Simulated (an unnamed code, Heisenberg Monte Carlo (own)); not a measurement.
# MnS: the spin model worked by hand

The couplings of MnS come from one DFT run. What ordering temperature do they give in mean field, and can the program's values be reproduced by hand?

Method: PBE with U = 4 eV on Mn d; plane-wave spin-polarised DFT, collinear, default PAW files, exchange couplings from one run's states, in the unnamed code.

Experimental background.

For MnS, rock salt (x = 0), “Single-Crystal and Powder Neutron Diffraction Study of FeXMn1-XS Solid Solutions” (2011, arxiv:1108.4537) gives, by neutron diffraction: ordering temperature (Neel temperature) 150 K.

The database entry behind the starting cell differs from later determinations by our own check (an axis about 0.2 % short against later determinations), so it need not match the best structure at ambient conditions.

In doubt: couplings from runs with rigid moments are approximate, which bears on exchange couplings and what follows from them.

## 1. Set-up

It takes space group Fm-3m (No. 225, cubic). The conventional cell has a = 5.209 Å, b = 5.209 Å, c = 5.209 Å, α = 90.00°, β = 90.00°, γ = 90.00°. Mn has 6 S at 2.60 Å nearest. S has 6 Mn at 2.60 Å nearest. Farther neighbours and most contacts between anions are not listed.

## 2. Given

input.yaml

```yaml
crystal:
  lattice:
    - [0.0, 2.6045, 2.6045]
    - [2.6045, 0.0, 2.6045]
    - [5.209, 5.209, 0.0]
  atoms:
    - { symbol: Mn, position: [0.0, 0.0, 0.0], spin: 4.4 }
    - { symbol: Mn, position: [0.0, 0.0, 0.5], spin: -4.4 }
    - { symbol: S, position: [0.5, 0.5, 0.25] }
    - { symbol: S, position: [0.5, 0.5, 0.75] }
magnetization:
  spin_polarized: true
kpoints:
  mp_grid: { grid: [10, 10, 5] }
  band_path:
    path:
      - [0.0, 0.0, 0.0]
      - [0.0, 0.0, -0.5]
      - [0.3125, 0.625, 0.125]
      - [0.3125, 0.6875, 0.5]
      - [0.5, 0.5, 0.5]
      - [0.0, 0.0, 0.0]
      - [0.34375, 0.6875, 0.6875]
    npoints: 11
hamiltonian:
  xc: pbe
  hubbard:
    sites: [{ species: Mn, l: d, u_eff: 4.0, starting_ns: occupation_matrices }]
scf:
  occupations: { method: fermi_dirac, width: 0.1 }
  lower_state_search: "off"
output:
  write_bands: true
  eigenstates:
    nscf_kmesh: { grid: [10, 10, 5] }
    top_band: c31
    exchange_couplings: { magnetic: [{ species: Mn }], moments: rigid }
checkpoint:
  read: ground.run
```

Run with:

```console
$ dft run input.yaml --threads 2 --pin off --max-ram 5120MiB --backend cpu --events-out ev --progress --plain --runs-dir out
```

Numbers of over 12 decimals in the logs are rounded to 6 here.

The log of the run:

```text
[...]
k-point 1 ↑: bands = [... 17 lower, 8.2436, 8.2436, 9.1568, 9.1568, 12.7343, 12.7978, 12.7978, 13.2278, ... 6 higher]
  k-point 2 ↑: bands = [... 17 lower, 7.9860, 7.9860, 9.4698, 9.4698, 12.5645, 12.7192, 12.7192, 13.3680, ... 6 higher]
  k-point 57 ↓: bands = [... 17 lower, 6.1914, 6.7644, 7.6102, 8.6295, 12.3320, 13.1488, 13.2504, 13.2781, ... 6 higher]
Occupation matrices written to <dir>
[key lines of the parts left out:]
SCF converged after 12 iterations
Magnetization: -0.0000 μB (21.0000 up, 21.0000 down)
Free energy (F): -9602.304866 eV
Fermi energy:    10.651386 eV
```

Elapsed: 24 s, on 2 threads of Arm Neoverse V2, shared host; peak memory 0.59 GiB.

This run about the antiferromagnetic state, at rigid moments, gave the couplings below. The convention is E = −Σ J_ij e_i·e_j over ordered pairs of unit vectors, so every pair counts twice and J > 0 favours parallel moments. The Mn atoms that carry the moments see the same couplings, so one of them stands for all; s is +1 for neighbours whose moment is parallel in this state and −1 for opposed ones.

```
distance (Å)  neighbours z   s  J (meV)
        3.68             6  +1    -1.11
        3.68             6  -1    -1.09
        5.21             6  -1    -3.27
        6.38            12  +1   -0.108
        6.38            12  -1   -0.127
        7.37             6  +1   -0.277
        7.37             6  +1   -0.298
        8.24            12  +1   -0.104
        8.24            12  -1   -0.102
```

Shells beyond 8.24 Å are left out: from this cut on the running sum stays, over the next shells, within 2.5 % of the sum out to 11.1 Å, so closeness to the program's value is partly built in; the exercise shows the formula.

## 3. The molecular field

In mean field each spin sees h = 2 J₀ m along its own direction, with J₀ = Σ z s J (the 2 comes from counting each pair twice). For classical unit spins m = coth x − 1/x with x = h/k_BT, which is x/3 for small x, so order sets in at k_BT = 2 J₀/3.

| distance (Å) | z × s × J | term (meV) | running J₀ (meV) | 2 J₀/3k_B (K) |
| --- | --- | --- | --- | --- |
| 3.68 | 6 × (+1) × (-1.11) | -6.66 | -6.66 | -51.5 |
| 3.68 | 6 × (-1) × (-1.09) | 6.54 | -0.120 | -0.928 |
| 5.21 | 6 × (-1) × (-3.27) | 19.6 | 19.5 | 151 |
| 6.38 | 12 × (+1) × (-0.108) | -1.30 | 18.2 | 141 |
| 6.38 | 12 × (-1) × (-0.127) | 1.52 | 19.7 | 153 |
| 7.37 | 6 × (+1) × (-0.277) | -1.66 | 18.1 | 140 |
| 7.37 | 6 × (+1) × (-0.298) | -1.79 | 16.3 | 126 |
| 8.24 | 12 × (+1) × (-0.104) | -1.25 | 15.0 | 116 |
| 8.24 | 12 × (-1) × (-0.102) | 1.22 | 16.3 | 126 |

With k_B = 0.08617 meV/K: T = 2 × 16.25 / (3 × 0.08617) = 126 K. The program, summing all shells, gives 129 K.

## 4. Energies of other orders

The energy of a collinear order is −Σ z s J a spin, with the signs s of that order. Summed by program over every pair out to 11.1 Å, against the free energies of self-consistent runs at a smearing of 0.1 eV (meV a magnetic atom, above «antiferro q=(0,0,1/2) +−»; q in fractions of the reciprocal vectors of the smallest cell):

| typed order | from the couplings | self-consistent | largest moment (μB) |
| --- | --- | --- | --- |
| antiferro q=(0,1/2,1/2) +− | 33.5 | 37.7 | 4.48 |
| ferro + | 58.5 | 59.1 | 4.50 |

## 5. Results

```yaml
j0_from_the_table: 16.3 meV
mean_field_temperature_by_hand: 126 K
mean_field_temperature_of_the_program: 129 K
```

The table gives J₀ = 16.3 meV and a mean-field temperature of 126 K, 2.8 % from the program's value. Summed by distance, the neighbours at 5.21 Å support the order most, with 19.6 meV. The negative terms, 5 of 9, work against the order and lower J₀ by 12.7 meV together. The couplings miss the energies of the other orders by up to 11 %; leaving out the last 1 Å of pairs moves the sums by up to 0.301 meV. Fluctuations lower the estimate: 78.2 K by Monte Carlo (own code), smoothed heat-capacity peak and 65.1 K by its susceptibility peak, against 129 K in mean field. Possible causes of the miss against experiment: the U used is a customary value; rigid moments can miss the size of the couplings; classical spins order lower than quantum ones.

Caveats: The temperatures are classical; the common factor (S+1)/S = 1.4 would raise each of them, so which level comes nearest to experiment can rest on a cancellation. On simple test lattices, Monte Carlo cells of this size put the heat-capacity peak about 5 % under the transition. This exercise is set only for crystals whose listed pairs give the program's mean-field value within 4 %, so that agreement is no test of the method. Temperatures are for classical spins of fixed length. Couplings at rigid moments can miss size and sign. The cell is a database entry; whether it is the phase that this substance takes at low temperature was not checked, so the results belong to this structure alone. The program's own search for lower states was off in the run that this rests on.

Calculation against experiment:

```
                quantity  measured  mean field, by hand  Monte Carlo (own code), smoothed heat-capacity peak  its susceptibility peak
ordering temperature (K)       150        126 (-16.2 %)                                         78 (-47.9 %)             65 (-56.6 %)
```

Measured values from arxiv:1108.4537 (2011).

Verdict: For the ordering temperature, of the levels listed nearest comes mean field, by hand (-16.2 %) and farthest its susceptibility peak (-56.6 %). No cell relaxation is part of this session.

[Logs and program files are shortened in this print: banners, set-up blocks, solver, clock and traceback lines can be left out without a mark of their own.]

[Logs are printed without paths, hosts, clocks, repeated set-up lines and the standing remarks that a program may print on its own settings, such as how far it seeks lower states.]

[Hosts, paths, dates, database ids (printed as entryN), source tags and the programs' standing remarks are cut or masked in the printed files.]

[Where a cell is said to come from a database of computed structures, the database is the Materials Project.]
